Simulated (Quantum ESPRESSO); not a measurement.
# Bands by layer and vacuum level of the (111) face of bcc Li (18-atom slab), part 2 of 5

Wanted: the bands by layer, the work function or ionisation potential, and valence spectra of the (111) face of bcc Li (18-atom slab).

Quantum ESPRESSO 7.5; DFT, PBEsol, plane waves, ultrasoft GBRV pseudopotentials, scalar-relativistic.

So far. Step 2 (Projected DOS and spectra): At the Fermi level the DOS is 0.50 states/eV a cell, and on the broadened curves Li 2p holds 90 % of the total there.

### Step 3. Relaxing the atoms

System of this step: Li. The cell holds 18 atoms: 18 Li. Cell: a = 4.963 Å, b = 4.963 Å, c = 30.222 Å, α = 90.0°, β = 90.0°, γ = 60.0°. It derives from Li. How the cell was made: stoichiometric; both faces alike. Regions: L1, 1 atom (1 Li); L2, 1 atom (1 Li); L3, 1 atom (1 Li); mid, 4 atoms (4 Li); rest, 11 atoms (11 Li). Vacuum lies along c.

The cut or typed positions aren't at rest, and spectra shift with geometry, so the relaxation comes first. 6 atoms are held to stand for the bulk.

Input file relax.in:

```
&control
  calculation = 'relax'
  prefix = 'pes'
  outdir = './tmp'
  pseudo_dir = './pp'
  tprnfor = .true.
  nstep = 45
  forc_conv_thr = 0.00117
/
&system
  ibrav = 0
  nat = 18
  ntyp = 1
  ecutwfc = 40.0
  ecutrho = 200.0
  occupations = 'smearing'
  nbnd = 41
  smearing = 'fd'
  degauss = 0.00367
/
&electrons
  conv_thr = 1.1e-07
  mixing_beta = 0.3
  electron_maxstep = 120
  mixing_mode = 'local-TF'
/
&ions
/
ATOMIC_SPECIES
Li 6.9400 li_pbesol_v1.4.uspp.F.UPF
CELL_PARAMETERS angstrom
 4.962899654 0.000000000 0.000000000
 2.481449827 4.297997177 0.000000000
 0.000000000 0.000000000 30.221810047
ATOMIC_POSITIONS crystal
Li 0.000000000 0.000000000 0.784923537
Li 0.333333333 0.333333333 0.751403121
Li 0.666666667 0.666666667 0.717882705
Li 0.000000000 0.000000000 0.684362289
Li 0.333333333 0.333333333 0.650841873
Li 0.666666667 0.666666667 0.617321457
Li 0.000000000 0.000000000 0.583801040 0 0 0
Li 0.333333333 0.333333333 0.550280624 0 0 0
Li 0.666666667 0.666666667 0.516760208 0 0 0
Li 0.000000000 0.000000000 0.483239792 0 0 0
Li 0.333333333 0.333333333 0.449719376 0 0 0
Li 0.666666667 0.666666667 0.416198960 0 0 0
Li 0.000000000 0.000000000 0.382678543
Li 0.333333333 0.333333333 0.349158127
Li 0.666666667 0.666666667 0.315637711
Li 0.000000000 0.000000000 0.282117295
Li 0.333333333 0.333333333 0.248596879
Li 0.666666667 0.666666667 0.215076463
K_POINTS automatic
6 6 1 0 0 0
```

Run with:

```bash
OMP_NUM_THREADS=1 mpirun -n 4 pw.x -nk 4 -in relax.in > relax.out
```

Log:

```text
[banner, memory and clock lines left out]
Program PWSCF v.7.5 starts

          URL

     Message from routine setup:
     using ibrav=0 with symmetry is DISCOURAGED, use correct ibrav instead

     G-vector sticks info

     bravais-lattice index     =            0
     lattice parameter (alat)  =       9.3785  a.u.
     unit-cell volume          =    4350.2948 (a.u.)^3
     number of atoms/cell      =           18
     number of atomic types    =            1
     number of electrons       =        54.00
     number of Kohn-Sham states=           41
     kinetic-energy cutoff     =      40.0000  Ry
     charge density cutoff     =     200.0000  Ry
     scf convergence threshold =      1.1E-07
     mixing beta               =       0.3000
     number of iterations used =            8  local-TF  mixing
     energy convergence thresh.=      1.0E-04
     force convergence thresh. =      1.2E-03
     Exchange-correlation= SLA  PW   PSX  PSC
                           (   1   4  10   8   0   0   0)
     nstep                     =           45

     celldm(1)=   9.378521  celldm(2)=   0.000000  celldm(3)=   0.000000
     celldm(4)=   0.000000  celldm(5)=   0.000000  celldm(6)=   0.000000

     crystal axes: (cart. coord. in units of alat)
               a(1) = (   1.000000   0.000000   0.000000 )
               a(2) = (   0.500000   0.866025   0.000000 )
               a(3) = (   0.000000   0.000000   6.089547 )

     reciprocal axes: (cart. coord. in units 2 pi/alat)
               b(1) = (  1.000000 -0.577350  0.000000 )
               b(2) = (  0.000000  1.154701  0.000000 )
               b(3) = (  0.000000  0.000000  0.164216 )

     PseudoPot. # 1 for Li read from file:
     ./pp/li_pbesol_v1.4.uspp.F.UPF
     Pseudo is Ultrasoft, Zval =  3.0
     Generated by new atomic code, or converted to UPF format
     Using radial grid of  751 points,  5 beta functions with:
                l(1) =   0
                l(2) =   0
                l(3) =   0
                l(4) =   1
                l(5) =   1
     Q(r) pseudized with 10 coefficients,  rinner =    1.150   1.150   1.150

     atomic species   valence    mass     pseudopotential
     Li                3.00     6.94000     Li( 1.00)

     12 Sym. Ops., with inversion, found ( 6 have fractional translation)

   Cartesian axes

     site n.     atom                  positions (alat units)
         1        Li     tau(   1) = (   0.0000000   0.0000000   4.7798287  )
         2        Li     tau(   2) = (   0.5000000   0.2886751   4.5757045  )
         3        Li     tau(   3) = (   1.0000000   0.5773503   4.3715804  )
         4        Li     tau(   4) = (   0.0000000   0.0000000   4.1674562  )
         5        Li     tau(   5) = (   0.5000000   0.2886751   3.9633321  )
         6        Li     tau(   6) = (   1.0000000   0.5773503   3.7592079  )
         7        Li     tau(   7) = (   0.0000000   0.0000000   3.5550838  )
         8        Li     tau(   8) = (   0.5000000   0.2886751   3.3509597  )
         9        Li     tau(   9) = (   1.0000000   0.5773503   3.1468355  )
        10        Li     tau(  10) = (   0.0000000   0.0000000   2.9427114  )
        11        Li     tau(  11) = (   0.5000000   0.2886751   2.7385872  )
        12        Li     tau(  12) = (   1.0000000   0.5773503   2.5344631  )
        13        Li     tau(  13) = (   0.0000000   0.0000000   2.3303389  )
        14        Li     tau(  14) = (   0.5000000   0.2886751   2.1262148  )
        15        Li     tau(  15) = (   1.0000000   0.5773503   1.9220906  )
        16        Li     tau(  16) = (   0.0000000   0.0000000   1.7179665  )
        17        Li     tau(  17) = (   0.5000000   0.2886751   1.5138423  )
        18        Li     tau(  18) = (   1.0000000   0.5773503   1.3097182  )

     number of k points=     7  Fermi-Dirac smearing, width (Ry)=  0.0037
                       cart. coord. in units 2pi/alat
        k(    1) = (   0.0000000   0.0000000   0.0000000), wk =   0.0555556
        k(    2) = (   0.0000000   0.1924501   0.0000000), wk =   0.3333333
        k(    3) = (   0.0000000   0.3849002   0.0000000), wk =   0.3333333
        k(    4) = (   0.0000000  -0.5773503   0.0000000), wk =   0.1666667
        k(    5) = (   0.1666667   0.2886751   0.0000000), wk =   0.3333333
        k(    6) = (   0.1666667  -0.6735753   0.0000000), wk =   0.6666667
        k(    7) = (   0.3333333  -0.5773503   0.0000000), wk =   0.1111111

     Dense  grid:   207653 G-vectors     FFT dimensions: (  45,  45, 270)

     Smooth grid:   148495 G-vectors     FFT dimensions: (  45,  45, 240)

     Initial potential from superposition of free atoms

     starting charge      45.8855, renormalised to      54.0000

     negative rho (up, down):  1.544E-04 0.000E+00
     Starting wfcs are   90 randomized atomic wfcs

     per-process dynamical memory:   172.8 Mb

     Self-consistent Calculation

     iteration #  1     ecut=    40.00 Ry     beta= 0.30
     Davidson diagonalization with overlap
     ethr =  1.00E-02,  avg # of iterations =  2.0

     negative rho (up, down):  8.068E-05 0.000E+00

     total energy              =    -259.73893566 Ry
     estimated scf accuracy    <       3.51759601 Ry

     iteration #  2     ecut=    40.00 Ry     beta= 0.30
     Davidson diagonalization with overlap
     ethr =  6.51E-03,  avg # of iterations =  1.0

     negative rho (up, down):  3.180E-04 0.000E+00

     total energy              =    -258.76202177 Ry
     estimated scf accuracy    <       1.86427288 Ry

     iteration #  3     ecut=    40.00 Ry     beta= 0.30
     Davidson diagonalization with overlap
     ethr =  3.45E-03,  avg # of iterations =  1.0

     negative rho (up, down):  1.467E-02 0.000E+00

     total energy              =    -258.47716414 Ry
     estimated scf accuracy    <       0.59078582 Ry

     iteration #  4     ecut=    40.00 Ry     beta= 0.30
     Davidson diagonalization with overlap
     ethr =  1.09E-03,  avg # of iterations =  1.9

     negative rho (up, down):  1.652E-02 0.000E+00

     total energy              =    -258.53290256 Ry
     estimated scf accuracy    <       0.01951830 Ry

     iteration #  5     ecut=    40.00 Ry     beta= 0.30
     Davidson diagonalization with overlap
     ethr =  3.61E-05,  avg # of iterations =  9.3

     negative rho (up, down):  1.651E-02 0.000E+00

     total energy              =    -258.54652106 Ry
     estimated scf accuracy    <       0.00621706 Ry

     iteration #  6     ecut=    40.00 Ry     beta= 0.30
     Davidson diagonalization with overlap
     ethr =  1.15E-05,  avg # of iterations =  4.4

[...]
2.8873

     the Fermi energy is    -0.6156 ev

!    total energy              =    -258.55087852 Ry
[...]
smearing contrib. (-TS)   =      -0.00451107 Ry
     internal energy E=F+TS    =    -258.54636745 Ry

     The total energy is F=E-TS. E is the sum of the following terms:
     one-electron contribution =    -908.49560949 Ry
     hartree contribution      =     429.03944492 Ry
     xc contribution           =     -58.67412225 Ry
     ewald contribution        =     279.58391938 Ry

     convergence has been achieved in  12 iterations

     Forces acting on atoms (cartesian axes, Ry/au):

[...]
Total force =     0.006016     Total SCF correction =     0.000028
     Energy error            =      3.0E-04 Ry
     Gradient error          =      2.9E-03 Ry/Bohr

     number of scf cycles    =  10
     number of bfgs steps    =   9

     energy             old  =    -258.5505812353 Ry
     energy             new  =    -258.5508785176 Ry

     CASE: energy            _new < energy            _old

     new trust radius        =       0.0058453072 bohr
     new conv_thr            =       0.0000000027 Ry

ATOMIC_POSITIONS (crystal)
[...]
Li               0.3333333330        0.3333333330        0.6498713751
Li               0.6666666670        0.6666666670        0.6170607726
Li               0.0000000000        0.0000000000        0.5838010400    0   0   0
Li               0.3333333330        0.3333333330        0.5502806240    0   0   0
Li               0.6666666670        0.6666666670        0.5167602080    0   0   0
Li               0.0000000000        0.0000000000        0.4832397920    0   0   0
Li               0.3333333330        0.3333333330        0.4497193760    0   0   0
Li               0.6666666670        0.6666666670        0.4161989600    0   0   0
Li               0.0000000000        0.0000000000        0.3829392274
Li               0.3333333330        0.3333333330        0.3501286249
Li               0.6666666670        0.6666666670        0.3135538913
Li               0.0000000000       -0.0000000000        0.2788460942
Li               0.3333333330        0.3333333330        0.2553684144
Li               0.6666666670        0.6666666670        0.2174820883

     XML data file
     NEW-OLD atomic charge density approx. for the potential

[...]
per-process dynamical memory:   194.1 Mb

     Self-consistent Calculation

     iteration #  1     ecut=    40.00 Ry     beta= 0.30
     Davidson diagonalization with overlap
     ethr =  1.00E-06,  avg # of iterations =  3.0

     negative rho (up, down):  6.071E-07 0.000E+00

     total energy              =    -258.55091937 Ry
     estimated scf accuracy    <       0.00034080 Ry

     iteration #  2     ecut=    40.00 Ry     beta= 0.30
     Davidson diagonalization with overlap
     ethr =  6.31E-07,  avg # of iterations =  1.0

     negative rho (up, down):  1.649E-07 0.000E+00

     total energy              =    -258.55091098 Ry
     estimated scf accuracy    <       0.00016040 Ry

     iteration #  3     ecut=    40.00 Ry     beta= 0.30
     Davidson diagonalization with overlap
     ethr =  2.97E-07,  avg # of iterations =  1.0

     negative rho (up, down):  1.545E-07 0.000E+00

     total energy              =    -258.55091540 Ry
     estimated scf accuracy    <       0.00000197 Ry

     iteration #  4     ecut=    40.00 Ry     beta= 0.30
     Davidson diagonalization with overlap
     ethr =  3.65E-09,  avg # of iterations =  1.9

     negative rho (up, down):  1.642E-07 0.000E+00

     total energy              =    -258.55091537 Ry
     estimated scf accuracy    <       0.00000066 Ry

     iteration #  5     ecut=    40.00 Ry     beta= 0.30
     Davidson diagonalization with overlap
     ethr =  1.22E-09,  avg # of iterations =  2.0

     negative rho (up, down):  3.210E-07 0.000E+00

     total energy              =    -258.55091541 Ry
     estimated scf accuracy    <       0.00000025 Ry

     iteration #  6     ecut=    40.00 Ry     beta= 0.30
     Davidson diagonalization with overlap
     ethr =  4.64E-10,  avg # of iterations =  2.3

     negative rho (up, down):  4.531E-07 0.000E+00

     total energy              =    -258.55091545 Ry
     estimated scf accuracy    <       0.00000004 Ry

     iteration #  7     ecut=    40.00 Ry     beta= 0.30
     Davidson diagonalization with overlap
     ethr =  6.76E-11,  avg # of iterations =  4.1

     negative rho (up, down):  1.045E-06 0.000E+00

     total energy              =    -258.55091548 Ry
     estimated scf accuracy    <       0.00000002 Ry

     iteration #  8     ecut=    40.00 Ry     beta= 0.30
     Davidson diagonalization with overlap
     ethr =  4.23E-11,  avg # of iterations =  2.9

     negative rho (up, down):  1.180E-06 0.000E+00

     End of self-consistent calculation

          k = 0.0000 0.0000 0.0000 ( 18631 PWs)   bands (ev):

[...]
2.3925

          k = 0.0000 0.1925 0.0000 ( 18671 PWs)   bands (ev):

[...]
2.7301

          k = 0.0000 0.3849 0.0000 ( 18578 PWs)   bands (ev):

[...]
2.5207

          k = 0.0000-0.5774 0.0000 ( 18530 PWs)   bands (ev):

[...]
2.4585

          k = 0.1667 0.2887 0.0000 ( 18623 PWs)   bands (ev):

[...]
2.8322

          k = 0.1667-0.6736 0.0000 ( 18557 PWs)   bands (ev):

[...]
-46.5886 -46.5886  -2.8329  -2.6261  -2.2940  -1.8216  -1.7785  -1.6068
    -1.2706  -1.1510  -0.9028  -0.7603  -0.6817  -0.5017  -0.3234  -0.1942
     0.1177   0.2107   0.5804   0.9313   1.1463   1.8295   1.8925   2.8007
     2.9375

          k = 0.3333-0.5774 0.0000 ( 18552 PWs)   bands (ev):

   -47.7113 -47.7113 -46.9045 -46.9045 -46.7030 -46.7030 -46.6973 -46.6973
   -46.6873 -46.6873 -46.6838 -46.6838 -46.6597 -46.6563 -46.6470 -46.6470
   -46.5886 -46.5886  -1.9949  -1.9948  -1.9948  -1.7888  -1.7888  -1.7836
    -1.4520  -1.4520  -1.4407  -0.9391  -0.9391  -0.9158  -0.3185  -0.3185
    -0.2714   0.1991   0.1991   0.5678   0.7089   1.7757   1.7757   2.8871
     2.8871

     the Fermi energy is    -0.6158 ev

!    total energy              =    -258.55091546 Ry
     estimated scf accuracy    <          2.1E-09 Ry
     smearing contrib. (-TS)   =      -0.00450545 Ry
     internal energy E=F+TS    =    -258.54641001 Ry

     The total energy is F=E-TS. E is the sum of the following terms:
     one-electron contribution =    -908.79647659 Ry
     hartree contribution      =     429.19075380 Ry
     xc contribution           =     -58.67456794 Ry
     ewald contribution        =     279.73388072 Ry

     convergence has been achieved in   8 iterations

     Forces acting on atoms (cartesian axes, Ry/au):

[...]
atom   11 type  1   force =     0.00000000   -0.00000000   -0.00027506
     atom   12 type  1   force =     0.00000000    0.00000000   -0.00064367
     atom   13 type  1   force =    -0.00000000   -0.00000000   -0.00191014
     atom   14 type  1   force =    -0.00000000    0.00000000    0.00282211
     atom   15 type  1   force =     0.00000000    0.00000000    0.00226265
     atom   16 type  1   force =    -0.00000000    0.00000000    0.00088654
     atom   17 type  1   force =     0.00000000    0.00000000    0.00054294
     atom   18 type  1   force =    -0.00000000    0.00000000    0.00017699

     Total force =     0.005974     Total SCF correction =     0.000034
     Energy error            =      3.7E-05 Ry
     Gradient error          =      2.8E-03 Ry/Bohr

     number of scf cycles    =  11
     number of bfgs steps    =  10

     energy             old  =    -258.5508785176 Ry
     energy             new  =    -258.5509154576 Ry

     CASE: energy            _new < energy            _old

     WARNING: bfgs curvature condition failed, Theta= 0.831
     new trust radius        =       0.0064298379 bohr
     new conv_thr            =       0.0000000011 Ry

A
```

Wall time 14 min (4 MPI ranks of Intel Xeon Platinum 8488C (Sapphire Rapids), shared host).

The steps of the relaxation:

```
step  energy less that of the first step (eV)  largest force (eV/Å)
   1                                   0.0000                0.2020
   2                                  -0.0026                0.1984
   3                                  -0.0053                0.1939
   4                                  -0.0093                0.1879
   5                                  -0.0149                0.1788
   6                                  -0.0228                0.1654
   7                                  -0.0332                0.1445
   8                                  -0.0458                0.1128
   9                                  -0.0577                0.0639
  10                                  -0.0618                0.0736
  11                                  -0.0623                0.0726
  12                                  -0.0630                0.0707
  13                                  -0.0643                0.0663
  14                                  -0.0663                0.0593
  15                                  -0.0689                0.0498
  16                                  -0.0722                0.0442
  17                                  -0.0754                0.0546
  18                                  -0.0766                0.0651
```

The atoms that moved most (Å):

```
atom     dx     dy      dz  length
Li17  0.000  0.000   0.287   0.287
 Li2  0.000  0.000  -0.287   0.287
Li14  0.000  0.000   0.127   0.127
 Li5  0.000  0.000  -0.127   0.127
Li18  0.000  0.000   0.102   0.102
 Li1  0.000  0.000  -0.102   0.102
 Li3  0.000  0.000   0.098   0.098
Li16  0.000  0.000  -0.098   0.098
```

Numbers from this step:

```yaml
free_energy: -3517.7787 eV
fermi_energy: -0.6202 eV
```

The relaxation ends 4.3 meV an atom lower, with a reported largest force of 0.065 eV/Å.

(Continued in part 3 of 5.)

[Logs are printed without paths, hosts, clocks, repeated set-up lines and the standing remarks that a program may print on its own settings, such as how far it seeks lower states.]

[Hosts, paths, dates, database ids (printed as entryN), source tags and the programs' standing remarks are cut or masked in the printed files.]

[Maps of the electrostatic potential energy from the unnamed code leave out the sawtooth potential of an applied field or a dipole correction, so their vacuum need not be flat; work functions include it.]
